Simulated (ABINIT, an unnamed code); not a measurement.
Planning a run of ABINIT 10.8.3 on P2Ru (Pnnm). The input:

```
acell 3*1.0 Angstrom
rprim 
  5.116900000000 0.000000000000 0.000000000000
  0.000000000000 5.891500000000 0.000000000000
  0.000000000000 0.000000000000 2.870900000000
ntypat 2
znucl 15 44
natom 6
typat 1 1 1 1 2 2
xred 
  0.161700000000 0.372700000000 0.000000000000
  0.838300000000 0.627300000000 0.000000000000
  0.661700000000 0.127300000000 0.500000000000
  0.338300000000 0.872700000000 0.500000000000
  0.000000000000 -0.000000000000 0.000000000000
  0.500000000000 0.500000000000 0.500000000000
pp_dirpath "pseudos"
pseudos "P.upf, Ru.upf"
ecut 40
ngkpt 2 2 4
nshiftk 1
shiftk 0 0 0
kptopt 1
chksymbreak 0
istwfk *1
occopt 1
irdwfk 1
optdriver 99
bs_calctype 1
mbpt_sciss 0.392 eV
bs_loband 14
nband 34
bs_exchange_term 1
bs_coulomb_term 11
bs_coupling 0
bs_algorithm 1
bs_freq_mesh 0 8 0.05 eV
zcut 0.15 eV
ecuteps 4
ecutwfn 20
inclvkb 2
irdscr 1
indata_prefix "in"
outdata_prefix "out"
tmpdata_prefix "tmp"
```

```sh
OMP_NUM_THREADS=1 mpirun -n 8 abinit run.abi > log
```

Estimate wall time and host memory on 8 MPI ranks of Intel Xeon Platinum 8375C at 2.90GHz (Ice Lake), shared host.

It took 83 s; on shared hardware allow 41 s to 2.8 min. Peak host memory was 1.5 GiB.

The kernel grows as the square of the matrix size, and full diagonalisation as its cube.

[Paths, hosts, dates, memory and timing lines, banners, echoed tables and standing remarks are left out of the program output.]

[Logs are printed without paths, hosts, clocks, repeated set-up lines and the standing remarks that a program may print on its own settings, such as how far it seeks lower states.]

[Runs of the session that timed out or met a known fault of the program may be left out.]

[Hosts, paths, dates, database ids (printed as entryN), source tags and the programs' standing remarks are cut or masked in the printed files.]

[G0W0 gaps are taken among the corrected bands and points alone; a level outside them can change the order at an edge.]

[Where the unnamed code stands beside ABINIT at settings called matched, ABINIT's density can come from a denser mesh and the files from another edition; pairs whose starting gaps differed by over 0.03 eV were left out, so agreement reads better than it is.]
